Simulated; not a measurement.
# SrCl2 (Fm-3m): V_Sr, q = 0

One charge state (0) of a vacancy in SrCl2 (Fm-3m), run in a cell of 54 host atoms with 1 Sr taken out.

Main program and level: unnamed code; plane-wave PAW DFT, PBEsol; relaxation and single points of a defect supercell.

## Step 1: Starting point

The cell holds 53 atoms: 17 Sr and 36 Cl. Cell: a = 9.769 Å, b = 14.653 Å, c = 14.653 Å, α = 60.0°, β = 60.0°, γ = 60.0°. It derives from SrCl2 (space group Fm-3m). Nearest the centre at fractional (0.500, 0.333, 0.667): Cl8 at 2.99 Å, Cl5 at 2.99 Å, Cl42 at 2.99 Å, Cl32 at 2.99 Å, Cl18 at 2.99 Å, Cl14 at 2.99 Å, Cl36 at 2.99 Å, Cl44 at 2.99 Å.

Structure file:

```xyz
53
Lattice="0.0000 6.9077 6.9077 10.3615 0.0000 10.3615 10.3615 10.3615 0.0000" Properties=species:S:1:pos:R:3 pbc="T T T"
Sr    0.0000    0.0000    0.0000
Cl    5.1807    5.1807    5.1807
Cl    1.7269    1.7269    1.7269
Sr    3.4538    3.4538    0.0000
Cl    8.6346    8.6346    5.1807
Cl    5.1807    5.1807    1.7269
Sr    6.9077    6.9077    0.0000
Cl   12.0884   12.0884    5.1807
Cl    8.6346    8.6346    1.7269
Sr    3.4538    0.0000    3.4538
Cl    8.6346    5.1807    8.6346
Cl    5.1807    1.7269    5.1807
Sr    6.9077    3.4538    3.4538
Cl   12.0884    8.6346    8.6346
Cl    8.6346    5.1807    5.1807
Sr   10.3615    6.9077    3.4538
Cl   15.5422   12.0884    8.6346
Cl   12.0884    8.6346    5.1807
Sr    6.9077    0.0000    6.9077
Cl   12.0884    5.1807   12.0884
Cl    8.6346    1.7269    8.6346
Sr   10.3615    3.4538    6.9077
Cl   15.5422    8.6346   12.0884
Cl   12.0884    5.1807    8.6346
Sr   13.8153    6.9077    6.9077
Cl   18.9961   12.0884   12.0884
Cl   15.5422    8.6346    8.6346
Sr    0.0000    3.4538    3.4538
Cl    5.1807    8.6346    8.6346
Cl    1.7269    5.1807    5.1807
Sr    3.4538    6.9077    3.4538
Cl    8.6346   12.0884    8.6346
Cl    5.1807    8.6346    5.1807
Sr    6.9077   10.3615    3.4538
Cl   12.0884   15.5422    8.6346
Cl    8.6346   12.0884    5.1807
Sr    3.4538    3.4538    6.9077
Cl    8.6346    8.6346   12.0884
Cl    5.1807    5.1807    8.6346
Sr    6.9077    6.9077    6.9077
Cl   12.0884   12.0884   12.0884
Cl    8.6346    8.6346    8.6346
Cl   15.5422   15.5422   12.0884
Cl   12.0884   12.0884    8.6346
Sr    6.9077    3.4538   10.3615
Cl   12.0884    8.6346   15.5422
Cl    8.6346    5.1807   12.0884
Sr   10.3615    6.9077   10.3615
Cl   15.5422   12.0884   15.5422
Cl   12.0884    8.6346   12.0884
Sr   13.8153   10.3615   10.3615
Cl   18.9961   15.5422   15.5422
Cl   15.5422   12.0884   12.0884
```

Known beforehand: the electronic dielectric constant, 3.02, and the static one, 7.80, from a response run on this crystal (DFPT, PBEsol) at that run's own cell.

The cell's shortest repeat is 9.8 Å.

Spin is on, and the cell's moment is fixed at 2 μB.

## Step 2: Relaxation, PBEsol

Each atom starts 0.05 Å or so off its site in a random direction: a symmetric start keeps its symmetry, and would miss off-centre moves and Jahn–Teller distortions. Forces are taken at one point at (¼, ¼, ¼). The moment is locked at 2 μB to get this spin state; other moments, where tried, are runs of their own.

A first try with fixed occupations did not converge (147 cycles in all, 4.7 min). This run has a Fermi–Dirac width of 0.01 eV.

Input file q0_M2.relax_smeared/input.yaml:

```yaml
crystal:
  lattice:
    - [0.0, 3.45382961, 3.45382961]
    - [3.45382961, 0.0, 3.45382961]
    - [3.45382961, 3.45382961, 0.0]
  atoms:
    - { symbol: Sr, position: [0.0, 0.0, 0.0] }
    - { symbol: Cl, position: [0.75, 0.75, 0.75] }
    - { symbol: Cl, position: [0.25, 0.25, 0.25] }
  supercell: [2, 3, 3]
  defects: [{ vacancy: 42 }]
basis:
  ecutwfc: 420
  xc_grid: 2
hamiltonian:
  xc: pbesol
kpoints:
  mp_grid: { grid: [1, 1, 1], shift: [0.25, 0.25, 0.25] }
magnetization:
  spin_polarized: true
  initial_magnetization: 2
  spin_locking: { lock_magnetization: hard }
scf:
  occupations: { method: fermi_dirac, width: 0.01 }
  max_iter: 100
output:
  forces: true
  charged_corrections: { epsilon: 3.02, static_epsilon: 7.8 }
relax:
  f_tol: 0.02
  max_steps: 80
  random_displacement: { amplitude: 0.05, seed: 9478 }
checkpoint:
  write: "../q0_M2.relax_smeared.run"
  compress: false
  write_wavefunctions: true
  write_every: 100000
```

On the command line:

```
> dft run input.yaml --threads 4 --pin off --max-ram 14131MiB --backend cpu --events-out ev --progress --plain --runs-dir out
```

Numbers of over 12 decimals in the logs are rounded to 6 here.

What it wrote:

```text
[... repeated set-up lines and file paths are left out, and long positions are rounded to six places ...]
Engine: dft, aarch64-unknown-linux-gnu
Pseudopotentials: kind: paw
Pseudopotential: Sr, paw, valence charge 10, recommended cutoff 420 eV (normal), Sr.paw
Pseudopotential: Cl, paw, valence charge 7, recommended cutoff 420 eV (normal), Cl.paw
Functional definition: PBEsol
  exchange = pbesol_x
  correlation = pbesol_c
Crystal: 53 atoms, lattice volume = 1483.219 Å³
Basis set: ecut = 420 eV, 29085 PW (Γ), exchange–correlation on 144×200×200 points (8 copies of the dense FFT grid, shifted against one another)
Bands: 265, of which v1, the nominal top of the filled ones, is band 211 counted from 1 (210 counted from 0)
Symmetry: 1 space group operations
k-points: 1
Non-local potential: Sr, projectors of the file, l = 0: 3, l = 1: 2, l = 2: 2
Non-local potential: Cl, projectors of the file, l = 0: 2, l = 1: 2, l = 2: 2
PAW form: soft (Blöchl's): semilocal exchange-correlation on the pseudo side does not see the compensation charge
PAW frozen core: Sr, regenerated for the run's functional, and the local potential with it (the file was generated under x = pbe(κ = 0.804, μ = 0.219515), c = pbe(β = 0.066725))
PAW frozen core: Cl, regenerated for the run's functional, and the local potential with it (the file was generated under x = pbe(κ = 0.804, μ = 0.219515), c = pbe(β = 0.066725))
PAW one-centre angular grid: Sr, 110 points (default); XC on 64 Gauss nodes
PAW one-centre angular grid: Cl, 110 points (default); XC on 64 Gauss nodes
Initial density: superposition of atomic densities (chi_scale 0.1, normalization cell, long waves kept (reshape's long-wave potential 0.45 eV rms))
Starting moments: Σ|m| = 2 μB on 53 of 53 sites
Initial wavefunctions: pseudopotential atomic-orbital guess
Functional: x = pbesol(κ = 0.804, μ = 0.123457), c = pbesol(β = 0.046)
SCF iter   1: F=—  HF=-97707.387877 eV  |F-HF|=—  |Δ(HF+E_count)|=         —  Δρ=2.46e-2 (↑2.19e-2 ↓2.46e-2)  dr2=7.06e1  dr2_m=1.72e-1  M=2.000 μB ∫|m|=2.047 μB  β_m=0.30  ethr=3.10e-3  ⟨swp⟩=11.0  Hψ=3364  notcnv=0  defer=8
preconditioner: auto → Resta (q_TF=auto, 2.213 Å⁻¹)  ε∞=4.3  [insulator: Δε(μ)=0.028 eV  Ē_g=9.040 eV  σ=0.010 eV  W_gap=0.60  n_scr=280 (ndim 8)  ℏωp=16.3 eV  f_vac=0.021  D(μ)=32.18/eV (n_scr^D=180)  ε∞_Penn≈4.3]
spin=Collinear: Resta preconditioning applied to the charge; magnetization (m = ρ↑ − ρ↓) channel mixes plain (no charge-response kernel on spin).
SCF iter   2: F=—  HF=-97692.664222 eV  |F-HF|=—  |Δ(HF+E_count)|=    1.47e1  Δρ=1.53e-2 (↑1.32e-2 ↓1.53e-2)  dr2=2.82e1  dr2_m=1.25e-1  M=2.000 μB ∫|m|=2.046 μB  β_m=0.52  ethr=3.10e-3  ⟨swp⟩=3.0  Hψ=866  notcnv=0  defer=90
SCF iter   3: F=—  HF=-97683.501569 eV  |F-HF|=—  |Δ(HF+E_count)|=    9.16e0  Δρ=1.41e-2 (↑4.38e-3 ↓1.41e-2)  dr2=9.50e0  dr2_m=5.33e-1  M=2.000 μB ∫|m|=2.240 μB  β_m=0.47  ethr=3.10e-3  ⟨swp⟩=6.5  Hψ=1537  notcnv=0  defer=87
SCF iter   4: F=—  HF=-97682.181413 eV  |F-HF|=—  |Δ(HF+E_count)|=    1.32e0  Δρ=6.94e-3 (↑3.23e-3 ↓6.94e-3)  dr2=2.73e0  dr2_m=1.22e-1  M=2.000 μB ∫|m|=2.116 μB  β_m=0.64  ethr=2.25e-3  ⟨swp⟩=3.5  Hψ=671  notcnv=0  defer=87
SCF iter   5: F=—  HF=-97682.209814 eV  |F-HF|=—  |Δ(HF+E_count)|=   2.84e-2  Δρ=8.33e-3 (↑2.05e-3 ↓8.33e-3)  dr2=3.26e0  dr2_m=1.95e-1  M=2.000 μB ∫|m|=2.138 μB  β_m=0.54  ethr=6.47e-4  ⟨swp⟩=5.0  Hψ=899  notcnv=0  defer=91
SCF iter   6: F=—  HF=-97682.010276 eV  |F-HF|=—  |Δ(HF+E_count)|=   2.00e-1  Δρ=6.42e-3 (↑1.05e-3 ↓6.42e-3)  dr2=1.57e0  dr2_m=1.26e-1  M=2.000 μB ∫|m|=2.113 μB  β_m=0.47  ethr=6.47e-4  ⟨swp⟩=4.0  Hψ=487  notcnv=0  defer=91
SCF iter   7: F=—  HF=-97681.917939 eV  |F-HF|=—  |Δ(HF+E_count)|=   9.23e-2  Δρ=3.71e-3 (↑8.23e-4 ↓3.71e-3)  dr2=6.43e-1  dr2_m=4.23e-2  M=2.000 μB ∫|m|=2.093 μB  β_m=0.58  ethr=3.73e-4  ⟨swp⟩=1.5  Hψ=526  notcnv=0  defer=91
SCF iter   8: F=—  HF=-97681.944811 eV  |F-HF|=—  |Δ(HF+E_count)|=   2.69e-2  Δρ=3.84e-3 (↑4.50e-4 ↓3.84e-3)  dr2=6.53e-1  dr2_m=4.74e-2  M=2.000 μB ∫|m|=2.093 μB  β_m=0.50  ethr=1.52e-4  ⟨swp⟩=5.0  Hψ=605  notcnv=0  defer=91
SCF iter   9: F=—  HF=-97681.928390 eV  |F-HF|=—  |Δ(HF+E_count)|=   1.64e-2  Δρ=1.92e-3 (↑2.92e-4 ↓1.92e-3)  dr2=1.40e-1  dr2_m=1.19e-2  M=2.000 μB ∫|m|=2.080 μB  β_m=0.51  ethr=1.52e-4  ⟨swp⟩=1.0  Hψ=524  notcnv=0  defer=91
SCF iter  10: F=—  HF=-97681.935082 eV  |F-HF|=—  |Δ(HF+E_count)|=   6.69e-3  Δρ=1.81e-3 (↑2.03e-4 ↓1.81e-3)  dr2=1.18e-1  dr2_m=1.08e-2  M=2.000 μB ∫|m|=2.078 μB  β_m=0.49  ethr=3.33e-5  ⟨swp⟩=5.5  Hψ=495  notcnv=0  defer=91
SCF iter  11: F=—  HF=-97681.937590 eV  |F-HF|=—  |Δ(HF+E_count)|=   2.51e-3  Δρ=5.64e-4 (↑1.28e-4 ↓5.64e-4)  dr2=1.36e-2  dr2_m=9.72e-4  M=2.000 μB ∫|m|=2.075 μB  β_m=0.46  ethr=2.81e-5  ⟨swp⟩=4.0  Hψ=460  notcnv=0  defer=91
SCF iter  12: F=—  HF=-97681.941180 eV  |F-HF|=—  |Δ(HF+E_count)|=   3.59e-3  Δρ=6.12e-4 (↑8.18e-5 ↓6.12e-4)  dr2=1.47e-2  dr2_m=1.22e-3  M=2.000 μB ∫|m|=2.074 μB  β_m=0.35  ethr=3.23e-6  ⟨swp⟩=5.0  Hψ=493  notcnv=0  defer=91
SCF iter  13: F=—  HF=-97681.942081 eV  |F-HF|=—  |Δ(HF+E_count)|=   9.01e-4  Δρ=2.50e-4 (↑5.81e-5 ↓2.50e-4)  dr2=3.26e-3  dr2_m=1.92e-4  M=2.000 μB ∫|m|=2.074 μB  β_m=0.33  ethr=3.23e-6  ⟨swp⟩=3.5  Hψ=457  notcnv=0  defer=91
SCF iter  14: F=—  HF=-97681.943303 eV  |F-HF|=—  |Δ(HF+E_count)|=   1.22e-3  Δρ=1.81e-4 (↑3.92e-5 ↓1.81e-4)  dr2=1.15e-3  dr2_m=1.05e-4  M=2.000 μB ∫|m|=2.074 μB  β_m=0.29  ethr=7.72e-7  ⟨swp⟩=3.5  Hψ=550  notcnv=0  defer=91
SCF iter  15: F=—  HF=-97681.943672 eV  |F-HF|=—  |Δ(HF+E_count)|=   3.69e-4  Δρ=6.60e-5 (↑2.84e-5 ↓6.60e-5)  dr2=1.50e-4  dr2_m=1.24e-5  M=2.000 μB ∫|m|=2.074 μB  β_m=0.41  ethr=2.73e-7  ⟨swp⟩=2.0  Hψ=441  notcnv=0  defer=91
SCF iter  16: F=—  HF=-97681.943872 eV  |F-HF|=—  |Δ(HF+E_count)|=   2.00e-4  Δρ=6.69e-5 (↑1.76e-5 ↓6.69e-5)  dr2=1.72e-4  dr2_m=1.43e-5  M=2.000 μB ∫|m|=2.074 μB  β_m=0.37  ethr=3.57e-8  ⟨swp⟩=2.0  Hψ=659  notcnv=0  defer=91
SCF iter  17: F=—  HF=-97681.943945 eV  |F-HF|=—  |Δ(HF+E_count)|=   7.24e-5  Δρ=4.11e-5 (↑8.46e-6 ↓4.11e-5)  dr2=6.53e-5  dr2_m=5.27e-6  M=2.000 μB ∫|m|=2.074 μB  β_m=0.29  ethr=3.57e-8  ⟨swp⟩=3.0  Hψ=710  notcnv=0  defer=91
SCF iter  18: F=—  HF=-97681.943963 eV  |F-HF|=—  |Δ(HF+E_count)|=   1.83e-5  Δρ=1.54e-5 (↑7.42e-6 ↓1.54e-5)  dr2=7.46e-6  dr2_m=7.26e-7  M=2.000 μB ∫|m|=2.073 μB  β_m=0.29  ethr=2.37e-9  ⟨swp⟩=2.0  Hψ=1543  notcnv=0
SCF iter  19: F=—  HF=-97681.943970 eV  |F-HF|=—  |Δ(HF+E_count)|=   6.53e-6  Δρ=8.61e-6 (↑4.54e-6 ↓8.61e-6)  dr2=2.19e-6  dr2_m=2.37e-7  M=2.000 μB ∫|m|=2.073 μB  β_m=0.33  ethr=1.77e-9  ⟨swp⟩=3.0  Hψ=1173  notcnv=0
[...]
relax step   3: F+E_penalty+E_count = -97682.32348565 eV  Δ(F+E_penalty+E_count) = -3.985e-2 eV  max|allowed force component| = 2.863e-2 eV/Å  Δτ_max = 0.0341 Å  (16 SCF iters, dr2 threshold 6.22e-7 eV, accepted)
SCF iter   1: F=—  HF=-97682.332965 eV  |F-HF|=—  |Δ(HF+E_count)|=         —  Δρ=5.87e-4 (↑4.30e-4 ↓5.87e-4)  dr2=2.40e-2  dr2_m=4.92e-4  M=2.000 μB ∫|m|=2.082 μB  β_m=0.30  ethr=4.75e-5  ⟨swp⟩=7.0  Hψ=1476  notcnv=0  defer=92
SCF iter   2: F=—  HF=-97682.330567 eV  |F-HF|=—  |Δ(HF+E_count)|=   2.40e-3  Δρ=3.77e-4 (↑3.04e-4 ↓3.77e-4)  dr2=1.13e-2  dr2_m=1.53e-4  M=2.000 μB ∫|m|=2.082 μB  β_m=0.56  ethr=5.69e-6  ⟨swp⟩=1.0  Hψ=610  notcnv=0  defer=92
SCF iter   3: F=—  HF=-97682.327638 eV  |F-HF|=—  |Δ(HF+E_count)|=   2.93e-3  Δρ=3.40e-4 (↑1.02e-4 ↓3.40e-4)  dr2=5.34e-3  dr2_m=3.39e-4  M=2.000 μB ∫|m|=2.082 μB  β_m=0.50  ethr=2.68e-6  ⟨swp⟩=2.0  Hψ=834  notcnv=0  defer=92
SCF iter   4: F=—  HF=-97682.327029 eV  |F-HF|=—  |Δ(HF+E_count)|=   6.09e-4  Δρ=9.83e-5 (↑5.65e-5 ↓9.83e-5)  dr2=7.38e-4  dr2_m=2.34e-5  M=2.000 μB ∫|m|=2.082 μB  β_m=0.54  ethr=1.26e-6  ⟨swp⟩=1.5  Hψ=439  notcnv=0  defer=92
SCF iter   5: F=—  HF=-97682.326927 eV  |F-HF|=—  |Δ(HF+E_count)|=   1.02e-4  Δρ=5.64e-5 (↑4.05e-5 ↓5.64e-5)  dr2=2.40e-4  dr2_m=6.02e-6  M=2.000 μB ∫|m|=2.082 μB  β_m=0.75  ethr=1.75e-7  ⟨swp⟩=2.0  Hψ=780  notcnv=0  defer=92
SCF iter   6: F=—  HF=-97682.326931 eV  |F-HF|=—  |Δ(HF+E_count)|=   3.20e-6  Δρ=3.49e-5 (↑1.61e-5 ↓3.49e-5)  dr2=6.79e-5  dr2_m=3.32e-6  M=2.000 μB ∫|m|=2.082 μB  β_m=0.76  ethr=5.69e-8  ⟨swp⟩=2.0  Hψ=757  notcnv=0  defer=92
SCF iter   7: F=—  HF=-97682.327256 eV  |F-HF|=—  |Δ(HF+E_count)|=   3.25e-4  Δρ=1.63e-5 (↑8.04e-6 ↓1.63e-5)  dr2=3.02e-5  dr2_m=6.74e-7  M=2.000 μB ∫|m|=2.082 μB  β_m=0.82  ethr=1.61e-8  ⟨swp⟩=1.5  Hψ=552  notcnv=0  defer=92
SCF iter   8: F=—  HF=-97682.327259 eV  |F-HF|=—  |Δ(HF+E_count)|=   2.88e-6  Δρ=1.30e-5 (↑4.77e-6 ↓1.30e-5)  dr2=1.32e-5  dr2_m=5.03e-7  M=2.000 μB ∫|m|=2.082 μB  β_m=0.84  ethr=7.16e-9  ⟨swp⟩=2.0  Hψ=555  notcnv=0  defer=92
SCF iter   9: F=—  HF=-97682.327260 eV  |F-HF|=—  |Δ(HF+E_count)|=   9.50e-7  Δρ=7.85e-6 (↑2.84e-6 ↓7.85e-6)  dr2=4.59e-6  dr2_m=1.73e-7  M=2.000 μB ∫|m|=2.082 μB  β_m=0.92  ethr=3.14e-9  ⟨swp⟩=2.0  Hψ=629  notcnv=0  defer=92
SCF iter  10: F=—  HF=-97682.327261 eV  |F-HF|=—  |Δ(HF+E_count)|=   1.04e-6  Δρ=1.37e-5 (↑1.90e-6 ↓1.37e-5)  dr2=6.47e-6  dr2_m=6.10e-7  M=2.000 μB ∫|m|=2.082 μB  β_m=0.71  ethr=1.09e-9  ⟨swp⟩=2.0  Hψ=661  notcnv=0  defer=92
SCF iter  11: F=—  HF=-97682.327261 eV  |F-HF|=—  |Δ(HF+E_count)|=   2.56e-8  Δρ=4.09e-6 (↑1.40e-6 ↓4.09e-6)  dr2=8.60e-7  dr2_m=5.53e-8  M=2.000 μB ∫|m|=2.082 μB  β_m=0.85  ethr=1.09e-9  ⟨swp⟩=2.0  Hψ=553  notcnv=0  defer=92
SCF iter  12: F=—  HF=-97682.327261 eV  |F-HF|=—  |Δ(HF+E_count)|=   3.74e-7  Δρ=5.38e-6 (↑8.71e-7 ↓5.38e-6)  dr2=1.07e-6  dr2_m=9.23e-8  M=2.000 μB ∫|m|=2.082 μB  β_m=0.65  ethr=2.04e-10  ⟨swp⟩=2.0  Hψ=660  notcnv=0  defer=92
SCF iter  13: F=-97682.327261 eV  HF=-97682.327261 eV  |F-HF|=2.40e-9  |Δ(HF+E_count)|=   4.43e-8  Δρ=6.13e-7 (↑5.41e-7 ↓6.13e-7)  dr2=9.00e-8  dr2_m=3.55e-10  M=2.000 μB ∫|m|=2.082 μB  ethr=2.37e-11  ⟨swp⟩=2.5  Hψ=1564  notcnv=0
SCF 4 converged in 13 iterations: F = -97682.327261 eV  dr2 = 9.00e-8
relax step   4: F+E_penalty+E_count = -97682.32726113 eV  Δ(F+E_penalty+E_count) = -3.775e-3 eV  max|allowed force component| = 1.547e-2 eV/Å  Δτ_max = 0.0255 Å  (13 SCF iters, accepted)
NSCF: frozen V_eff on 1 k-points
the band table was solved once a step of the walk had ended and its energy, with any forces and stress, was formed, with the checks that follow a solve (2475 applications of the Hamiltonian). They found nothing against the state; [...]
SCF converged after 13 iterations
Stability checked in part: among states of this total moment the steps that led to this state did not find it unstable. No probe was made; neither looks for a lower state of another moment (fixed_total_moment; see scf.lower_state_search)
Magnetization: 2.0000 μB (212.0000 up, 210.0000 down)
Absolute magnetization: 2.0818 μB (∫|ρ↑−ρ↓|, with the PAW one-centre terms)
Spin contamination: 0.0011 ħ² per cell (⟨S²⟩ above its minimum at these occupations)
Per-site moments (μB) at R_I (Å): [(0.0012571, 1.228114), (0.00905506, 1.229723), (0.033194, 1.230437), [... 50 left out ...]
Free energy (F): -97682.327261 eV
Harris-Foulkes:  -97682.327261 eV  (|F-HF|=2.40e-9)
Internal energy: -97682.312277 eV  (E = F + TS)
E sigma→0 (E₀):  -97682.319769 eV
Entropy (-TS):   -0.014984 eV (-0.283 meV/atom)
Fermi energy:    2.946290 (↑ 5.740211, ↓ 2.945600) eV
--- Per-component energies (eV) ---
  E_band       = -2570.083579
  E_kinetic    = 9970.522068
  E_local      = -21064.412838  (includes V_loc(G=0)·N_el)
  E_nonlocal   = 4498.152477
  E_hartree    = 5885.225502
  E_xc         = -6746.386225
  E_vxc        = -7132.402219  (∫ρ·V_xc dr)
  E_paw        = -68062.256308  (= ΣΔE_a)
  E_vpaw       = -612.392531  (= ΣTr[D̂ρ^β])
  E_aug_tail   = 0.003377  (compensation charges beyond the density's cutoff)
  E_ewald      = -22168.267792
  E_core_change = 5.107462  (= ΣΔE_core)
  E_smearing   = -0.014984  (= −TS)
  E_closure    = -0.000000  (closes the sum)
  Σ components = -97682.327261   (vs F -97682.327261, Δ=0.00e0)
--- Forces (eV/Å), atoms counted from 1 ---
  atom   1  Sr    -0.00130160    -0.00528797     0.00263583
  atom   2  Cl     0.00078719     0.00130697     0.00046224
  [... 2 atoms left out ...]
  atom   5  Cl    -0.00347890    -0.00275534     0.00319177
  [... 2 atoms left out ...]
  atom   8  Cl     0.00013492     0.00539546     0.00120641
  [... 5 atoms left out ...]
  atom  14  Cl     0.00447047    -0.00415107    -0.00253866
  [... 3 atoms left out ...]
  atom  18  Cl     0.00303052    -0.00423553     0.00113344
  [... 13 atoms left out ...]
  atom  32  Cl    -0.00288205     0.00407478     0.00020995
  [... 3 atoms left out ...]
  atom  36  Cl     0.00012354     0.00222131     0.00050386
  [... 5 atoms left out ...]
  atom  42  Cl    -0.00367263    -0.00438671     0.00144579
  [... 1 atom left out ...]
  atom  44  Cl     0.00164471     0.00302359     0.00007352
  [... 3 atoms left out ...]
  atom  48  Sr     0.00134942     0.00535243    -0.00707837
  [... 2 atoms left out ...]
  atom  51  Sr    -0.01131400    -0.00463533    -0.00900957
  [... 2 atoms left out ...]
  max |Σ_I F_I| component: 5.29e-5 eV/Å
--- Band table (eV) ---
  k-point 0 ↑: bands = ["-29.7456", "-29.7409", "-29.7173", "-29.7169", [... 257 left out ...] "10.3536", "10.4116", "10.4512", "10.4583"]
  k-point 0 ↓: bands = ["-29.7450", "-29.7403", "-29.7173", "-29.7170", [... 257 left out ...] "10.3604", "10.4210", "10.4626", "10.4647"]
--- Relaxed structure (4 steps of the walk, 4 accepted, 0 SCFs on fresh bases) ---
  F+E_penalty+E_count = -97682.32726113 eV   max|allowed force component| = 1.547e-2 eV/Å
  atoms:
    - { symbol: Sr, position: [0.000227, 0.000517, -0.000441] }
    - { symbol: Cl, position: [0.375113, 0.250084, 0.249916] }
    [... 2 atoms left out ...]
    - { symbol: Cl, position: [0.371944, 0.247475, 0.580296] }
    [... 2 atoms left out ...]
    - { symbol: Cl, position: [0.371588, 0.248560, 0.922909] }
    [... 5 atoms left out ...]
    - { symbol: Cl, position: [0.372415, 0.590485, 0.581147] }
    [... 3 atoms left out ...]
    - { symbol: Cl, position: [0.115633, 0.419256, 0.751965] }
    [... 13 atoms left out ...]
    - { symbol: Cl, position: [0.885028, 0.248287, 0.580550] }
    [... 3 atoms left out ...]
    - { symbol: Cl, position: [0.628500, 0.076870, 0.751676] }
    [... 5 atoms left out ...]
    - { symbol: Cl, position: [0.628873, 0.418720, 0.410057] }
    [... 1 atom left out ...]
    - { symbol: Cl, position: [0.628872, 0.419973, 0.752320] }
    [... 3 atoms left out ...]
    - { symbol: Sr, position: [0.500721, 0.664825, 0.335282] }
    [... 2 atoms left out ...]
    - { symbol: Sr, position: [0.499222, 0.665462, 0.668016] }
    [... 2 atoms left out ...]
```

Wall time 3.7 min (4 threads of Arm Neoverse V2, shared host); peak memory 4.1 GiB; 15 min of CPU time.

The steps of the relaxation:

```
step  energy less that of the first step (eV)  largest force component (eV/Å)
   1                                   0.0000                          0.4116
   2                                  -0.3397                          0.0998
   3                                  -0.3795                          0.0286
   4                                  -0.3833                          0.0155
```

The atoms that moved most (Å, from the sites as typed, ahead of the random displacement, the mean shift of all atoms taken out):

```csv
atom,dx,dy,dz,length
Cl5,-0.058,-0.052,-0.054,0.095
Cl44,0.058,0.051,0.054,0.094
Cl36,-0.050,0.042,-0.050,0.082
Cl14,0.051,-0.040,0.049,0.082
Cl8,0.049,0.041,-0.045,0.079
Cl18,0.047,-0.044,-0.045,0.078
Cl32,-0.047,0.041,0.045,0.077
Cl42,-0.048,-0.042,0.041,0.076
```

The largest force component ends at 0.0155 eV/Å, within the tolerance of 0.02 eV/Å. The energy fell by 0.38 eV, counted from the randomly displaced start.

The atoms nearest to the centre after the run:

| atom | distance (Å) |
| --- | --- |
| Cl8 | 3.066 |
| Cl18 | 3.066 |
| Cl36 | 3.068 |
| Cl42 | 3.070 |
| Cl32 | 3.071 |
| Cl14 | 3.077 |
| Cl5 | 3.082 |
| Cl44 | 3.089 |

(Continued in part 2 of 2.)

[Logs are printed without paths, hosts, clocks, repeated set-up lines and the standing remarks that a program may print on its own settings, such as how far it seeks lower states.]

[Hosts, paths, dates, database ids (printed as entryN), source tags and the programs' standing remarks are cut or masked in the printed files.]

[A defect's name tells the site on which it was built; relaxed atoms can leave that site.]

[For some hosts the program warned that the k-mesh of the response run may be too coarse for force constants and the static dielectric constant; such warnings are not shown here.]
